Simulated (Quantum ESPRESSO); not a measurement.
Computed results, one entry a study.

### Optical response of C

Symmetry: Fd-3m, No. 227, cubic system. Conventional cell: a = 3.567 Å, b = 3.567 Å, c = 3.567 Å, α = 90.00°, β = 90.00°, γ = 90.00°. Nearest to C lie 4 C at 1.54 Å.

```
CELL_PARAMETERS angstrom
0.00000 1.78337 1.78337
1.78337 0.00000 1.78337
1.78337 1.78337 0.00000
ATOMIC_POSITIONS crystal
C 0.75000 0.75000 0.75000
C 0.50000 0.50000 0.50000
```

| Quantity | Value |
| --- | --- |
| method | DFT, PBE, plane waves with norm-conserving potentials (PseudoDojo), scalar-relativistic, independent-particle optical response without local fields and without the non-local commutator (and 2 further levels or steps) |
| program | Quantum ESPRESSO 7.5 |
| settings of one run | response mesh 17×17×17, line width 0.4 eV, cutoff 70 Ry |
| cost | 4 runs, 63 s in all on 4 MPI ranks of Arm Neoverse V2, shared host (the runs of this entry) |
| notes | Excitons and phonon-assisted transitions are missing, and so are local fields; PBE gaps are as a rule too small, which pulls the onset down and ε∞ up. epsilon.x leaves out the commutator of the non-local potential, so its intensities are off, as a rule too high. |
| electronic dielectric constant ε∞, mean over x, y and z (by symmetry where fewer were run) (independent particles) | 6.51 |
| main peak of Im epsilon, first axis | 11.1 eV |

At this level (PBE, independent particles) C has ε∞ = 6.51 and n = 2.56 at 1550 nm, and Im ε peaks at 11.1 eV. Distinct maxima of Im ε, read by a parabola through the highest points, lie at 11.13 eV (24), 11.74 eV (23) and 13.61 eV (10).

[Machine, clock, banner and «Message from routine» lines are left out of the logs.]

[Logs are printed without paths, hosts, clocks, repeated set-up lines and the standing remarks that a program may print on its own settings, such as how far it seeks lower states.]

[Hosts, paths, dates, database ids (printed as entryN), source tags and the programs' standing remarks are cut or masked in the printed files.]
